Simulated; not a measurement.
# V_Ga-H in GaN (P6_3mc), charge +1, part 2 of 2

Aim: the structure, spin and electronic states of V_Ga-H in GaN (P6_3mc) with charge +1. The model is a cell of 72 host atoms with 1 Ga taken out and 1 H put in.

Plane-wave PAW DFT, r2SCAN; relaxation and single points of a defect supercell at fixed charge in a uniform background.

So far. Step 2 (Geometry, r2SCAN): Neighbours of the added atoms: H72: N42 1.02, Ga40 2.46, Ga41 2.47 Å.

### Step 3. Single point

Level of this step: plane-wave PAW DFT, r2SCAN; single point of a charged defect supercell on the structure relaxed with r2SCAN; PAW set soft_1.

The relaxed structure is kept and the sampling changed to a 2×2×2 shifted mesh. This run also reports how far each state near the gap is spread, and the spin density at the nuclei.

The sampling is now a 2×2×2 shifted mesh.

Contents of qp1_M1.point/input.yaml:

```yaml
crystal:
  checkpoint: "../qp1_M1.relax.run"
  host: checkpoint
total_charge: 1
basis:
  ecutwfc: 500
  xc_grid: 2
hamiltonian:
  xc: r2scan
  pseudopotentials: { kind: paw, paw: { folder: soft_1 } }
kpoints:
  mp_grid: { grid: [2, 2, 2], shift: [0.5, 0.5, 0.5] }
magnetization:
  spin_polarized: true
  initial_magnetization: 1
  spin_locking: { lock_magnetization: hard }
scf:
  occupations: { method: fermi_dirac, width: 0.01 }
  max_iter: 80
output:
  forces: true
  eigenvalues: true
  charged_corrections:
    epsilon: [5.83, 5.83, 6.02]
    static_epsilon: [10.1, 10.1, 11.19]
    defect_position: [0.444444, 0.555556, 0.499553]
  eigenstates: { localisation: true }
  populations: true
  efg: {}
  band_densities: [{ bands: [v1, v1] }, { bands: [c1, c1] }]
  write_density: true
  write_potential: true
  volumetric_format: npy
  elf: true
checkpoint:
  read: "../qp1_M1.relax.run"
  write: "../qp1_M1.point.run"
  compress: false
  write_wavefunctions: false
  write_every: 100000
```

On the command line:

```sh
$ dft run input.yaml --threads 4 --pin off --max-ram 15073MiB --backend cpu --events-out ev --progress --plain --runs-dir out
```

Numbers of over 12 decimals in the logs are rounded to 6 here.

Output:

```text
[...]
crystal.checkpoint: the structure is that of <dir>, a `relax` run, at its step 8: its result, under r2scan at a charge of 1 e; 72 atoms read, 0 with a starting moment; crystal.structure_sha256 for this input is
[...]
Crystal: 72 atoms, lattice volume = 818.845 Å³
Basis set: ecut = 500 eV, 20899 PW (Γ), exchange–correlation on 144×144×160 points (8 copies of the dense FFT grid, shifted against one another)
Bands: 390, of which v1, the nominal top of the filled ones, is band 318 counted from 1 (317 counted from 0)
Symmetry: 1 space group operations
[...]
k-points: 4 of 8 (time reversal used)
[...]
Stability of the state it starts from, as read at its close in the collinear treatment: not read, because the mixer in use, unlike msr1, does not test its closes by its own steps (another_mixer); its run was given moments
Starting moments: Σ|m| = 1 μB on 72 of 72 sites; this step starts from the density that it was given
[...]
SCF iter   9: F=-146580.105834 eV  HF=-146580.105834 eV  |F-HF|=6.00e-8  |Δ(HF+E_count)|=   2.27e-7  Δρ=2.48e-6 (↑2.48e-6 ↓2.47e-6)  dr2=8.97e-8  dr2_τ=1.07e-9  dr2_m=1.59e-9  M=1.000 μB ∫|m|=3.221 μB  ethr=1.57e-11  ⟨swp⟩=5.0  Hψ=17404  notcnv=0
SCF 1 converged in 9 iterations: F = -146580.105834 eV  dr2 = 8.97e-8
[...]
this state was not tested for a lower state beside it, because the mixer in use, unlike msr1, does not test its closes by its own steps (another_mixer; see scf.mixing.algorithm and scf.lower_state_search)
SCF converged after 9 iterations
Magnetization: 1.0000 μB (318.0000 up, 317.0000 down)
Absolute magnetization: 3.2297 μB (∫|ρ↑−ρ↓|, with the PAW one-centre terms)
[...]
Per-site moments (μB) at R_I (Å): [(0.000112357, 0.800720), (0.000725055, 0.795882), (0.00179004, 0.795805), [... 69 left out ...]
Free energy (F): -146580.105834 eV
[...]
Internal energy: -146580.105834 eV  (E = F + TS)
E sigma→0 (E₀):  -146580.105834 eV
Fermi energy:    9.388149 (↑ 9.482846, ↓ 9.383937) eV
[...]
--- Forces (eV/Å), atoms counted from 1 ---
  atom   1  Ga    -0.00992685    -0.00015158     0.00571043
  atom   2  Ga     0.07546192     0.04435065     0.02698259
  [... 7 atoms left out ...]
  atom  10  Ga    -0.00592745    -0.04879994    -0.03078850
  atom  11  N     -0.01345829    -0.00787586    -0.01253742
  [... 1 atom left out ...]
  atom  13  Ga    -0.01537065    -0.00091175     0.01192053
  [... 20 atoms left out ...]
  atom  34  N      0.04089998    -0.01845467    -0.01195493
  [... 4 atoms left out ...]
  atom  39  N      0.00563506     0.00399161     0.03693945
  atom  40  Ga    -0.00956133     0.00527670    -0.03007282
  atom  41  Ga    -0.01912805     0.02305938     0.00929493
  atom  42  N      0.00768436    -0.00158623    -0.00169747
  [... 22 atoms left out ...]
  atom  65  Ga     0.04128945    -0.04188774     0.03375348
  [... 6 atoms left out ...]
  atom  72  H      0.01543609     0.00720725     0.00723526
  max |Σ_I F_I| component: 9.21e-3 eV/Å
--- PAW observables at the nuclei: V_zz in 10²¹ V/m², potentials from the cell's mean, atoms counted from 1 ---
  [... 18 lines on atoms farther from the defect left out ...]
  atom  10  Ga V_zz =    +3.227062   η = 0.2246   by run symmetry: allowed
            electrostatic potential = -4134.849071 V   contact ρ = 191345.051373 e/Å³   contact ρ_s (e/Å³): all electrons -0.743331, valence -0.726888
  atom  11  N  V_zz =    +8.258978   η = 0.0265   by run symmetry: allowed
[...]
atom  13  Ga V_zz =    +2.994268   η = 0.1634   by run symmetry: allowed
[...]
atom  34  N  V_zz =    +8.480277   η = 0.0248   by run symmetry: allowed
[...]
atom  39  N  V_zz =    +8.053728   η = 0.0080   by run symmetry: allowed
[...]
atom  40  Ga V_zz =    +2.301065   η = 0.4095   by run symmetry: allowed
[...]
atom  41  Ga V_zz =    +1.350440   η = 0.6501   by run symmetry: allowed
[...]
atom  42  N  V_zz =    +3.149250   η = 0.0185   by run symmetry: allowed
[...]
atom  65  Ga V_zz =    +1.269286   η = 0.4906   by run symmetry: allowed
[...]
atom  72  H  V_zz =    +3.540169   η = 0.0035   by run symmetry: allowed
[...]
F Makov-Payne    = n/a  (the rows are of the electrons' constant alone; dft place-levels tells what screens the charge)
[...]
--- Band table (eV; the first three rows and the last of 8) ---
[...]
[... further k-points left out ...]
--- Löwdin populations: 72 sites ---
  site symbol       q [e]    m [muB]
     0     Ga     12.1361    -0.0004
     1     Ga     12.1377    -0.0255
  [... 7 atoms left out ...]
     9     Ga     12.1427    -0.0286
    10      N      5.5613     0.8699
  [... 1 atom left out ...]
    12     Ga     12.1387    -0.0272
  [... 20 atoms left out ...]
    33      N      5.5604    -0.8600
  [... 4 atoms left out ...]
    38      N      5.5658     0.8682
    39     Ga     12.1225    -0.0000
    40     Ga     12.1239    -0.0034
    41      N      5.7710     0.0072
  [... 22 atoms left out ...]
    64     Ga     12.1240     0.0023
  [... 6 atoms left out ...]
    71      H      0.7015    -0.0016
  spilling = 0.001756 (of n_electrons = 635.000000)
--- Band densities, each state counted as filled ---
  window                                       electrons  max residual (eV)  cut levels
  bands: [v1, v1]                    1.000000 + 1.000000             1.1e-4           0
  bands: [c1, c1]                    1.000000 + 1.000000             1.2e-4           0
```

Wall time 6 min (4 threads of Arm Neoverse V2, shared host); peak memory 7.8 GiB.

Reading the cycles: dr2 is the Hartree energy of the density residual (eV), the measure of convergence; HF is the Harris–Foulkes estimate of the energy, which meets the free energy F at convergence.

Under r2SCAN at a 2×2×2 shifted mesh the largest force component on this structure is 0.08 eV/Å.

States next to the filling edge at the first k-point, on the run's own zero (eigenstates.tsv). The participation number counts the atoms that a state is spread over, of 72; bands count from 0.

```
spin  band  energy (eV)  occupation  participation  largest share on  share
down   311        8.476        1.00           42.2                N4   0.05
down   312        8.534        1.00           41.3               N62   0.05
down   313        8.556        1.00           43.0               N31   0.05
down   314        8.608        1.00           40.4               N12   0.04
down   315        8.795        1.00           43.4               N50   0.04
down   316        8.864        1.00           43.4               N70   0.04
down   317        9.743        0.00            5.0               N11   0.35
down   318       10.181        0.00            4.0               N39   0.38
down   319       13.129        0.00           68.8               N24   0.02
down   320       13.873        0.00           61.1               N32   0.03
down   321       13.928        0.00           60.1               N35   0.04
  up   312        8.487        1.00           38.1               N67   0.05
  up   313        8.522        1.00           40.1               N38   0.06
  up   314        8.558        1.00           45.6               N15   0.05
  up   315        8.599        1.00           37.8               N28   0.04
  up   316        8.796        1.00           44.7                N7   0.03
  up   317        8.836        1.00           41.7               N70   0.04
  up   318        9.974        0.00            2.3               N34   0.65
  up   319       13.091        0.00           68.9               N24   0.02
  up   320       13.875        0.00           64.3               N19   0.02
  up   321       13.906        0.00           63.9               N35   0.03
  up   322       14.201        0.00           62.9              Ga52   0.03
```

Under r2SCAN at the first k-point of a 2×2×2 shifted mesh, the highest filled state is spin down, spread over 43 of 72 atoms, and the lowest empty one, 0.88 eV above it, is spin down, spread over 5 of 72 atoms.

Valence electrons by atom (Löwdin), nearest atoms first, with the excess over far atoms of the same element, which can also hold differences between inequivalent host sites (the log counts sites from 0):

```
atom  distance from the centre (Å)  electrons  excess
 H72                          0.98      0.701       -
 N42                          2.00      5.771  -0.038
 N34                          2.17      5.560  -0.249
 N39                          2.18      5.566  -0.243
 N11                          2.19      5.561  -0.248
Ga65                          3.19     12.124  -0.014
Ga41                          3.20     12.124  -0.014
Ga13                          3.20     12.139   0.001
```

The largest moments in the atoms' spheres: N39 0.60, N11 0.60, N34 -0.59, N38 0.04, N15 0.04, N46 0.04 μB.

Spin density in the bc plane at fractional x = 0.444, through the centre, with atoms of Ga and N and H within 0.45 Å of it.

Values in units of 1e-1 e/Å³, 13 rows by 16 columns, each cell a mean:
```
 0.0  0.0  0.0  0.0  0.0  0.0  0.0  0.0  0.0  0.0  0.0  0.0  0.0  0.0  0.0  0.0
 0.0  0.0  0.0  0.0  0.0  0.0  0.0  0.0  0.0  0.0  0.0  0.0  0.0  0.0  0.0  0.0
 0.0  0.0  0.0  0.0  0.0  0.0  0.0  0.2  1.6  1.8  0.2  0.0  0.0  0.0  0.0  0.0
 0.0  0.0  0.0  0.0  0.0  0.0  0.0  0.0  4.2  5.1  0.1  0.0  0.0  0.0  0.0  0.0
 0.0  0.0  0.0  0.0  0.0  0.0  0.0  0.3  3.5  4.0  0.4  0.0  0.0  0.0  0.0  0.0
 0.0  0.0  0.0  0.0  0.0  0.0  0.0  0.0  0.2  0.2  0.1  0.0  0.0  0.0  0.0  0.0
 0.0  0.0  0.0 -0.2  0.0  0.0 -0.3 -0.2  0.0  0.0  0.0  0.0  0.0  0.0  0.0  0.0
 0.0  0.0  0.0  0.0  0.0  0.0 -0.3 -0.2  0.0  0.0  0.0  0.0  0.0  0.0  0.0  0.0
 0.0  0.0  0.0  0.0  0.0  0.0  0.0  0.0  0.0  0.0  0.0  0.0  0.0  0.0  0.0  0.0
 0.0  0.0  0.0  0.0  0.0  0.0  0.0  0.0  0.0  0.0  0.0  0.0  0.0  0.0  0.0  0.0
 0.0  0.0  0.0 -0.1 -0.1  0.0  0.0  0.0 -0.1  0.0  0.0  0.0  0.0  0.0  0.0  0.0
 0.0  0.0  0.0  0.0  0.0  0.0  0.0  0.0  0.0  0.0  0.0  0.0  0.0  0.0  0.0  0.0
 0.0  0.0  0.0  0.0  0.0  0.0  0.0  0.0  0.0  0.0  0.0  0.0  0.0  0.0  0.0  0.0
```
Columns run along b (9.5 Å), rows up along c (10.4 Å). Atoms in or near the plane, at fractional coordinates: Ga at (0.22, 0.50), N at (0.22, 0.19), Ga at (0.22, 0.00), N at (0.22, 0.69), N at (0.56, 0.19), Ga at (0.56, 0.00), N at (0.56, 0.71), Ga at (0.89, 0.50), N at (0.89, 0.19), Ga at (0.89, 0.00), N at (0.89, 0.69), H at (0.67, 0.47).

Electrostatic potential energy in the bc plane at fractional x = 0.444, through the centre, with atoms of Ga and N and H within 0.45 Å of it. With pseudopotentials it is smooth inside the atoms' cores, unlike the true potential.

Ten even steps from '_' (-34 eV) to '@' (37 eV), each cell a mean:
```
++****++++@@@@##++++****++++@@@@%%++++****++++@@@@##++
******++++++++++++******++++++++++++********++++++++++
**********++++++************++++++************++++++**
******************************************************
++++++************++++++************++++++++**********
++==++++**++++++**++==++++++::::==++++==++++**++++++**
++++++++==..__::++++++++++--____..++++++++++==..__::++
**++****--____..++**++****==..__::++********--____..++
********++--::==************++++++**********++--::==**
********++++++++****************************++++++++**
******++++####++++************************++++**##**++
++****++**@@@@%%++++**********************++**@@@@%%++
++****++**@@@@##==**************++++++****++++@@@@##++
******++++++++++++****************++********++++++++++
**********++++********************************++++++**
******************************************************
++++++************++++++************++++++************
++==++++**++++++**++==++++**++++++**++==++++**++++++**
++++++++==..__::++++++++++==..__::++++++++++==..__::++
**++++**--____..++**++++**--____..++**++++**--____..++
********++--::==**********++--::==**********++--::==**
********++++++++**********++++++++**********++++++++**
******++++**##++++******++++**##++++******++++**##**++
++****++**@@@@%%++++****++**@@@@%%++++****++**@@@@%%++
```
Columns run along b (9.5 Å; values clipped at the 3rd and 97th percentile), rows up along c (10.4 Å). Atoms in or near the plane, at fractional coordinates: Ga at (0.22, 0.50), N at (0.22, 0.19), Ga at (0.22, 0.00), N at (0.22, 0.69), N at (0.56, 0.19), Ga at (0.56, 0.00), N at (0.56, 0.71), Ga at (0.89, 0.50), N at (0.89, 0.19), Ga at (0.89, 0.00), N at (0.89, 0.69), H at (0.67, 0.47).

Valence density in the bc plane at fractional x = 0.444, through the centre, with atoms of Ga and N and H within 0.45 Å of it. It is the smooth field of the valence electrons, not physical close to the nuclei.

Ten steps, logarithmic in the rise over the least value, from '0' (0 e/Å³) to '9' (30 e/Å³), each cell a mean:
```
111137862111137862111137862
111112321111112321111112321
111100000111100000111100000
000000000000000000000000000
011000000000011111000000000
111122221111123332111112221
111234542111235543111234542
101135542100134442101135542
000124431000012221000124432
000012221000000000000012221
000125531000000000000024531
111149962100000000001148972
111137852110000001111137862
111112221110000001111112321
111100000110000000011100000
000000000000000000000000000
010000000000000000000000000
111112221111112221111112221
111234542111234542111234542
101135542111135542111135542
000124432000124432000124432
000012221000012221000012221
000124531000124531000124531
111148972111148972111148972
```
Columns run along b (9.5 Å), rows up along c (10.4 Å). Atoms in or near the plane, at fractional coordinates: Ga at (0.22, 0.50), N at (0.22, 0.19), Ga at (0.22, 0.00), N at (0.22, 0.69), N at (0.56, 0.19), Ga at (0.56, 0.00), N at (0.56, 0.71), Ga at (0.89, 0.50), N at (0.89, 0.19), Ga at (0.89, 0.00), N at (0.89, 0.69), H at (0.67, 0.47).

From the caveats of place-levels on the r2SCAN run of this state at a 2×2×2 shifted mesh, each cut to its opening words:

- charge +1 (1 μB): flagged: stability check not made

### Step 4. What came out

* charge: +1
* total moment: 1.00 μB, locked in the input
* energy gained in the first finished relaxation of this state as set up: 2.51 eV, from the start as set up
* largest displacement from the places given at the start: 0.24 Å
* atoms nearest to the centre: H 0.98, N 2.00, N 2.17, N 2.18, N 2.19, Ga 3.19, Ga 3.20, Ga 3.20, Ga 3.21, Ga 3.21, Ga 3.21, Ga 3.21, Ga 3.21, Ga 3.21 Å
* correction by place-levels, image charge and alignment (r2SCAN): -0.10 eV
* highest filled state at the first k-point: spin down, spread over 43 of 72 atoms
* lowest empty state at the first k-point: 0.88 eV above it, spin down, spread over 5 of 72 atoms
* largest moment in an atom's sphere: 0.60 μB on N39; 2 others come within a tenth of that

In words: At charge +1 the cell relaxes by 2.51 eV from its start (a figure that depends in part on that start) in its first finished relaxation; after the last one (r2SCAN) atoms stand up to 0.24 Å from the places given at the start; at the first k-point the highest filled state is spread over 43 of 72 atoms and the lowest empty one lies 0.88 eV above it. place-levels (r2SCAN) holds charge +1 at 1 μB, and puts (+1/0) at 0.04 eV above the valence top, with a gap of 2.35 eV. The energy fell by 2.511 eV from the randomly displaced start; against the sites as typed, N11 ends farthest off, by 0.24 Å, once the mean shift is taken out. Against a neutral run at the same places, place-levels reads the difference in charge as narrow (0.99 Å where it is widest against the cell, wide from 1.80 Å); the carrier so read can be that of either run. What this leaves open: r2SCAN makes the gap too small and tends to spread out bound carriers.

[Logs are printed without paths, hosts, clocks, repeated set-up lines and the standing remarks that a program may print on its own settings, such as how far it seeks lower states.]

[Hosts, paths, dates, database ids (printed as entryN), source tags and the programs' standing remarks are cut or masked in the printed files.]

[A defect's name tells the site on which it was built; relaxed atoms can leave that site.]

[For some hosts the program warned that the k-mesh of the response run may be too coarse for force constants and the static dielectric constant; such warnings are not shown here.]
